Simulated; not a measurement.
## Optical spectrum of KTaCl3 (model structure), level by level

How far do the settings move the optical read-outs of KTaCl3 (model structure)? The cell was made here by substitution or stacking, whether or not such a phase is known. It was built so: All F replaced by Cl and V replaced by Ta in the Pm-3m structure of KVF3. The cell given below was relaxed beforehand with the program.

Main program and level: unnamed code; DFT, PBE, plane-wave PAW, default files, scalar-relativistic, independent-particle optical response without local fields.

## Step 1: The structure

Symmetry: Pm-3m, No. 221, cubic system. The conventional cell has a = 4.967 Å, b = 4.967 Å, c = 4.967 Å, α = 90.00°, β = 90.00°, γ = 90.00°. Nearest to Ta lie 6 Cl at 2.48 Å. K has 12 Cl at 3.51 Å nearest. Nearest to Cl lie 2 Ta at 2.48 Å and 4 K at 3.51 Å. All F replaced by Cl and V replaced by Ta in the Pm-3m structure of KVF3. Farther neighbours and most contacts between anions are not listed.

## Step 2: Spectrum

With the density converged, the vertical transitions are summed over the zone.

input.yaml

```yaml
crystal:
  lattice:
    - [4.9672513836, 0.0, 0.0]
    - [0.0, 4.9672513836, 0.0]
    - [0.0, 0.0, 4.9672513836]
  atoms:
    - { symbol: Ta, position: [0.5, 0.5, 0.5] }
    - { symbol: K, position: [0.0, 0.0, 0.0] }
    - { symbol: Cl, position: [0.5, 0.0, 0.5] }
    - { symbol: Cl, position: [0.0, 0.5, 0.5] }
    - { symbol: Cl, position: [0.5, 0.5, 0.0] }
kpoints:
  mp_grid: { grid: [6, 6, 6] }
scf:
  occupations: { method: fermi_dirac, width: 0.1 }
hamiltonian:
  xc: pbe
  pseudopotentials: { kind: paw }
output:
  optics:
    e_range: [0, 20]
    de: 0.05
    sigma: 0.15
    drude_damping: 0.1
    nscf_kmesh: { grid: [7, 7, 7] }
    bands: auto
```

Run with:

```bash
> dft run input.yaml --threads 2 --pin off --max-ram 5120MiB --backend cpu --events-out ev --progress --plain --runs-dir out
```

Numbers of over 12 decimals in the logs are rounded to 6 here.

What it wrote:

```text
[...]
Crystal: 5 atoms, lattice volume = 122.560 Å³
Basis set: ecut = 420 eV, 2373 PW (Γ)
Bands: 27, of which v1, the nominal top of the filled ones, is band 22 counted from 1 (21 counted from 0)
[...]
Space group: Pm-3m (ITA 221), of the structure as read, at distance tolerance 5.0e-5 Å
k-points: 20 of 216
[...]
SCF 1 converged in 9 iterations: F = -14713.041556 eV  dr2 = 1.24e-12
[...]
SCF converged after 9 iterations
Free energy (F): -14713.041556 eV
[...]
Fermi energy:    8.648798 eV
[...]
(head of the table of spectra)
# intraband_term = drude
# n_periodic_directions = 3
# eps1_interband_at_0(xx yy zz xy xz yz) = 63.801371 63.801371 63.801371 0.000000 0.000000 0.000000
# eps1_interband_at_0_completed(xx yy zz) = 63.811681 63.811681 63.811681
# k_sum = mesh_cells
# eps2_relative_error = 0.0016
# drude_weight_relative_error = 0.0065
# eps1_interband_at_0_relative_error = 0.0082
# f_sum_interband_n_eff(xx yy zz) = 34.266113 34.266113 34.266113
# f_sum_interband_n_eff_momentum_only(xx yy zz) = 39.148158 39.148158 39.148158
# fermi_ev = 8.686807
# fermi_mp_grid = 7 7 7
# fermi_mp_shift = 0 0 0
# occupation_method = fermi_dirac
# smearing_width_ev = 1e-1
# drude_damping_ev = 1e-1
# drude_plasma_energy_squared_ev2(xx yy zz xy xz yz) = 18.107758 18.107758 18.107758 0.000000 0.000000 0.000000
# drude_plasma_energy_ev(xx yy zz) = 4.255321 4.255321 4.255321
# f_sum_intraband_n_eff(xx yy zz) = 1.609528 1.609528 1.609528
# f_sum_n_eff(xx yy zz) = 35.875641 35.875641 35.875641 of n_electrons = 43.000000
```

Elapsed: 2.3 min, on 2 threads of AMD EPYC 7R43, shared host; peak memory 1.4 GiB.

Numbers from this step:

- main peak of the optical conductivity above 1 eV, first axis: 7.701 eV
- centre of weight of the strongest loss peak in the window: 2.172 eV
- Drude plasma energy, first axis: 4.255 eV
- bands summed: 109
- spectra valid up to: 34.87 eV
- program's estimate of the k-sum error in Im epsilon: 0.16 %
- electrons in the f-sum: 35.88

The Im ε, any direction has structure finer than the step of the table below, so its rows give means over 1 eV, whole bins alone (the curve runs from 0.3 to 20 eV). Peaks (eV: height): 4.0: 1.01, 5.8: 4.53, 7.7: 5.61, 9.1: 4.58.

The Im ε, any direction by photon energy; means over each step:

photon energy (eV), Im ε, any direction and a bar:
```
        1        4.1 ###########################
        2        0.6 ##
        3        0.4 
        4        0.7 ##
        5        1.3 ######
        6        3.9 #########################
        7        2.5 ###############
        8        4.5 ##############################
        9        4.2 ###########################
       10        3.3 #####################
       11        2.7 #################
       12        2.3 ##############
       13        1.9 ###########
       14        1.5 ########
       15        1.6 #########
       16        1.8 ##########
       17        1.1 #####
       18        0.9 ###
       19        0.9 ####
```

## Step 3: Strain, x -1.0 %, y -1.0 %

How does the response follow a deformation of the cell?

input.yaml: that of step 2 with these lines changed.

```diff
@@ -2,4 +2,4 @@
   lattice:
-    - [4.9672513836, 0.0, 0.0]
-    - [0.0, 4.9672513836, 0.0]
+    - [4.9175788697, 0.0, 0.0]
+    - [0.0, 4.9175788697, 0.0]
     - [0.0, 0.0, 4.9672513836]
```

What it wrote:

```text
[...]
Crystal: 5 atoms, lattice volume = 120.121 Å³
Basis set: ecut = 420 eV, 2341 PW (Γ)
Bands: 27, of which v1, the nominal top of the filled ones, is band 22 counted from 1 (21 counted from 0)
[...]
k-points: 40 of 216
[...]
SCF 1 converged in 9 iterations: F = -14713.032825 eV  dr2 = 2.34e-12
[...]
SCF converged after 9 iterations
Free energy (F): -14713.032825 eV
[...]
Fermi energy:    8.891008 eV
[...]
(head of the table of spectra)
# intraband_term = drude
# n_periodic_directions = 3
[...]
# eps1_interband_at_0_completed(xx yy zz) = 68.405006 68.405006 56.931668
# k_sum = mesh_cells
# eps2_relative_error = 0.0015
# drude_weight_relative_error = 0.0063
# eps1_interband_at_0_relative_error = 0.0091
# f_sum_interband_n_eff(xx yy zz) = 34.137822 34.137822 34.366280
# f_sum_interband_n_eff_momentum_only(xx yy zz) = 39.016400 39.016400 39.221579
# fermi_ev = 8.932437
# fermi_mp_grid = 7 7 7
# fermi_mp_shift = 0 0 0
# occupation_method = fermi_dirac
# smearing_width_ev = 1e-1
# drude_damping_ev = 1e-1
[...]
# drude_plasma_energy_ev(xx yy zz) = 4.464836 4.464836 4.142555
# f_sum_intraband_n_eff(xx yy zz) = 1.736662 1.736662 1.494999
# f_sum_n_eff(xx yy zz) = 35.874484 35.874484 35.861279 of n_electrons = 43.000000
```

Run time: 13 min. Hardware: 2 threads; peak memory 1.6 GiB.

Numbers from this step:

| Property | Result |
| --- | --- |
| main peak of the optical conductivity above 1 eV, first axis | 7.817 eV |
| centre of weight of the strongest loss peak in the window | 2.246 eV |
| Drude plasma energy, first axis | 4.465 eV |
| bands summed | 107 |
| spectra valid up to | 34.84 eV |
| program's estimate of the k-sum error in Im epsilon | 0.15 % |
| electrons in the f-sum | 35.87 |

The atoms keep their fractional positions in the strained cell; they aren't relaxed.

The conductivity's main peak above 1 eV goes from 7.70 to 7.82 eV, the Drude plasma energy along the first axis goes from 4.26 to 4.46 eV and the centre of weight of the strongest loss peak goes from 2.17 to 2.25 eV, at 5.4 times the base run's time.

## Step 4: Functional LDA

Another local or semilocal functional on the same cell shows how much of the result is the choice of functional.

This step: DFT, LDA, plane-wave PAW, default files, scalar-relativistic, independent-particle optical response without local fields.

input.yaml: that of step 3 with these lines changed.

```diff
@@ -2,4 +2,4 @@
   lattice:
-    - [4.9175788697, 0.0, 0.0]
-    - [0.0, 4.9175788697, 0.0]
+    - [4.9672513836, 0.0, 0.0]
+    - [0.0, 4.9672513836, 0.0]
     - [0.0, 0.0, 4.9672513836]
@@ -16,3 +16,3 @@
 hamiltonian:
-  xc: pbe
+  xc: lda
   pseudopotentials: { kind: paw }
```

What it wrote:

```text
[...]
Crystal: 5 atoms, lattice volume = 122.560 Å³
Basis set: ecut = 420 eV, 2373 PW (Γ)
Bands: 27, of which v1, the nominal top of the filled ones, is band 22 counted from 1 (21 counted from 0)
[...]
k-points: 20 of 216
[...]
SCF 1 converged in 9 iterations: F = -14315.886663 eV  dr2 = 7.70e-12
[...]
SCF converged after 9 iterations
Free energy (F): -14315.886663 eV
[...]
Fermi energy:    8.264685 eV
[...]
(head of the table of spectra)
# intraband_term = drude
# n_periodic_directions = 3
[...]
# eps1_interband_at_0_completed(xx yy zz) = 65.141086 65.141086 65.141086
# k_sum = mesh_cells
# eps2_relative_error = 0.0018
# drude_weight_relative_error = 0.0059
# eps1_interband_at_0_relative_error = 0.0087
# f_sum_interband_n_eff(xx yy zz) = 34.193024 34.193024 34.193024
# f_sum_interband_n_eff_momentum_only(xx yy zz) = 39.291917 39.291917 39.291917
# fermi_ev = 8.304632
# fermi_mp_grid = 7 7 7
# fermi_mp_shift = 0 0 0
# occupation_method = fermi_dirac
# smearing_width_ev = 1e-1
# drude_damping_ev = 1e-1
[...]
# drude_plasma_energy_ev(xx yy zz) = 4.277531 4.277531 4.277531
# f_sum_intraband_n_eff(xx yy zz) = 1.626373 1.626373 1.626373
# f_sum_n_eff(xx yy zz) = 35.819397 35.819397 35.819397 of n_electrons = 43.000000
```

Elapsed: 2.3 min, on 2 threads; peak memory 1.4 GiB.

Numbers from this step:

* main peak of the optical conductivity above 1 eV, first axis: 7.521 eV
* Drude plasma energy, first axis: 4.278 eV
* bands summed: 109
* spectra valid up to: 34.66 eV
* program's estimate of the k-sum error in Im epsilon: 0.18 %
* electrons in the f-sum: 35.82

The Im ε has structure finer than the step of the table below, so its rows give means over 0.5 eV, whole bins alone (the curve runs from 0.3 to 20 eV). Peaks (eV: height): base run 3.95: 1.01, 5.80: 4.53, 7.70: 5.61, 9.10: 4.58; functional LDA 3.75: 1.21, 5.65: 5.43, 7.50: 6.00.

The runs together. The Im ε by photon energy; means over each step:

```csv
photon energy (eV),base run,functional LDA
1.0,2.88,3.05
1.5,1.09,1.16
2.0,0.459,0.739
2.5,0.602,0.602
3.0,0.349,0.377
3.5,0.361,0.715
4.0,0.925,0.920
4.5,0.440,0.334
5.0,1.04,1.55
5.5,3.34,4.49
6.0,4.10,4.14
6.5,3.11,2.71
7.0,2.13,2.29
7.5,4.07,5.26
8.0,4.55,4.47
8.5,3.86,4.39
9.0,4.37,4.47
9.5,4.07,3.55
10.0,3.05,3.08
10.5,3.22,3.19
11.0,2.65,2.43
11.5,2.22,2.23
12.0,2.39,2.24
12.5,1.94,1.83
13.0,1.91,1.97
13.5,1.89,1.61
14.0,1.42,1.35
14.5,1.42,1.40
15.0,1.53,1.62
15.5,1.81,1.69
16.0,1.76,1.79
16.5,1.63,1.45
17.0,1.16,1.07
17.5,0.816,0.833
18.0,0.902,1.07
18.5,0.868,0.970
19.0,0.910,0.884
19.5,0.990,1.17
```

The conductivity's main peak above 1 eV goes from 7.70 to 7.52 eV and the Drude plasma energy along the first axis goes from 4.26 to 4.28 eV, at about the same cost.

## Step 5: Spin-orbit coupling

Spin-orbit coupling splits p, d and f bands, most on heavy atoms, and doubles the states to solve for.

This step: DFT, PBE, plane-wave PAW, default files, with spin-orbit coupling, independent-particle optical response without local fields.

input.yaml, the sections that differ from step 4:

```yaml
hamiltonian:
  xc: pbe
  pseudopotentials: { kind: paw_fr }
magnetization:
  noncollinear: true
  spin_orbit: true
output:
  optics:
    e_range: [0, 15]
    de: 0.05
    sigma: 0.15
    drude_damping: 0.1
    nscf_kmesh: { grid: [7, 7, 7] }
    bands: { spectra_wanted_up_to: 15 }
# crystal, kpoints, scf: as in step 4
```

What it wrote:

```text
[...]
Crystal: 5 atoms, lattice volume = 122.560 Å³
Basis set: ecut = 420 eV, 2373 PW (Γ)
Bands: 54, of which v1, the nominal top of the filled ones, is band 43 counted from 1 (42 counted from 0)
[...]
k-points: 20 of 216
[...]
SCF 1 converged in 13 iterations: F = -14735.699886 eV  dr2 = 3.94e-13
[...]
SCF converged after 13 iterations
Magnetization: |M| = 0.0000 μB,  M = (+0.0000, +0.0000, +0.0000) μB
[...]
Free energy (F): -14735.699886 eV
[...]
Fermi energy:    8.667630 eV
[...]
(head of the table of spectra)
# intraband_term = drude
# n_periodic_directions = 3
[...]
# eps1_interband_at_0_completed(xx yy zz) = 46.566068 46.566068 46.566068
# k_sum = mesh_cells
# eps2_relative_error = 0.0017
# drude_weight_relative_error = 0.0027
# eps1_interband_at_0_relative_error = 0.0055
# f_sum_interband_n_eff(xx yy zz) = 33.143128 33.143128 33.143128
# f_sum_interband_n_eff_momentum_only(xx yy zz) = 38.165508 38.165508 38.165508
# fermi_ev = 8.689300
# fermi_mp_grid = 7 7 7
# fermi_mp_shift = 0 0 0
# occupation_method = fermi_dirac
# smearing_width_ev = 1e-1
# drude_damping_ev = 1e-1
[...]
# drude_plasma_energy_ev(xx yy zz) = 3.956474 3.956474 3.956474
# f_sum_intraband_n_eff(xx yy zz) = 1.391395 1.391395 1.391395
# f_sum_n_eff(xx yy zz) = 34.534523 34.534523 34.534523 of n_electrons = 43.000000
```

It took 16 min on 2 threads; peak memory 2.3 GiB; 16 min of CPU time.

Numbers from this step:

```
main peak of the optical conductivity above 1 eV, first axis : 7.774 eV
centre of weight of the strongest loss peak in the window    : 2.235 eV
Drude plasma energy, first axis                              : 3.956 eV
bands summed                                                 : 152
spectra valid up to                                          : 23.26 eV
program's estimate of the k-sum error in Im epsilon          : 0.17 %
electrons in the f-sum                                       : 34.53
```

The runs together. Table of Im ε by photon energy; read off at these points:

```csv
photon energy (eV),base run,spin-orbit coupling
0.50,16.4,24.4
1.00,2.61,3.96
1.50,1.06,1.44
2.00,0.370,0.618
2.50,0.676,0.622
3.00,0.344,0.389
3.50,0.298,0.399
4.00,0.984,0.938
4.50,0.332,0.385
5.00,0.948,0.971
5.50,3.36,3.22
5.80,4.53,4.11
5.85,4.46,4.11
6.00,3.98,3.85
6.50,3.10,3.29
7.00,2.06,2.30
7.50,4.19,3.03
7.70,5.61,5.34
7.75,5.49,5.53
8.00,4.46,4.62
8.50,3.82,3.95
9.00,4.47,4.47
9.10,4.58,4.56
9.50,4.11,4.14
10.00,2.83,2.85
10.35,3.33,3.33
10.50,3.23,3.24
11.00,2.67,2.67
11.50,2.24,2.28
12.00,2.50,2.47
12.50,1.88,1.88
13.00,1.85,1.87
13.50,1.89,1.86
14.00,1.37,1.36
14.50,1.42,1.40
15.00,1.44,1.42
15.50,1.84,-
16.00,1.72,-
16.25,1.99,-
16.50,1.60,-
17.00,1.18,-
17.50,0.762,-
18.00,0.921,-
18.50,0.857,-
19.00,0.917,-
19.50,0.962,-
20.00,1.19,-
```

The conductivity's main peak above 1 eV goes from 7.70 to 7.77 eV, the Drude plasma energy along the first axis goes from 4.26 to 3.96 eV and the centre of weight of the strongest loss peak goes from 2.17 to 2.24 eV, at 7.0 times the base run's time.

## Step 6: Bands for a narrow window

Transitions reach only as high as the empty bands summed, and the bands left out also lower the static response.

This step: DFT, PBE, plane-wave PAW, default files, scalar-relativistic, independent-particle optical response without local fields.

input.yaml, the sections that differ from step 5:

```yaml
hamiltonian:
  xc: pbe
  pseudopotentials: { kind: paw }
output:
  optics:
    e_range: [0, 20]
    de: 0.05
    sigma: 0.15
    drude_damping: 0.1
    nscf_kmesh: { grid: [7, 7, 7] }
    bands: { spectra_wanted_up_to: 5 }
# crystal, kpoints, scf: as in step 5
# magnetization: removed
```

What it wrote:

```text
[...]
Crystal: 5 atoms, lattice volume = 122.560 Å³
Basis set: ecut = 420 eV, 2373 PW (Γ)
Bands: 27, of which v1, the nominal top of the filled ones, is band 22 counted from 1 (21 counted from 0)
[...]
k-points: 20 of 216
[...]
SCF 1 converged in 9 iterations: F = -14713.041556 eV  dr2 = 1.24e-12
[...]
SCF converged after 9 iterations
Free energy (F): -14713.041556 eV
[...]
Fermi energy:    8.648798 eV
[...]
(head of the table of spectra)
# intraband_term = drude
# n_periodic_directions = 3
[...]
# eps1_interband_at_0_completed(xx yy zz) = 63.866308 63.866308 63.866308
# k_sum = mesh_cells
# eps2_relative_error = 0.0025
# drude_weight_relative_error = 0.0102
# eps1_interband_at_0_relative_error = 0.0106
# f_sum_interband_n_eff(xx yy zz) = 25.964593 25.964593 25.964593
# f_sum_interband_n_eff_momentum_only(xx yy zz) = 28.875341 28.875341 28.875341
# fermi_ev = 8.687121
# fermi_mp_grid = 7 7 7
# fermi_mp_shift = 0 0 0
# occupation_method = fermi_dirac
# smearing_width_ev = 1e-1
# drude_damping_ev = 1e-1
[...]
# drude_plasma_energy_ev(xx yy zz) = 4.255297 4.255297 4.255297
# f_sum_intraband_n_eff(xx yy zz) = 1.609510 1.609510 1.609510
# f_sum_n_eff(xx yy zz) = 27.574103 27.574103 27.574103 of n_electrons = 43.000000
```

Wall time 35 s (2 threads); peak memory 0.83 GiB; 69 s of CPU time.

This step gave:

- main peak of the optical conductivity above 1 eV, first axis: 7.701 eV
- centre of weight of the strongest loss peak in the window: 2.217 eV
- Drude plasma energy, first axis: 4.255 eV
- bands summed: 42
- spectra valid up to: 8.225 eV
- program's estimate of the k-sum error in Im epsilon: 0.25 %
- electrons in the f-sum: 27.57

(Continued in part 2 of 2.)

[Logs are printed without paths, hosts, clocks, repeated set-up lines and the standing remarks that a program may print on its own settings, such as how far it seeks lower states.]

[Hosts, paths, dates, database ids (printed as entryN), source tags and the programs' standing remarks are cut or masked in the printed files.]
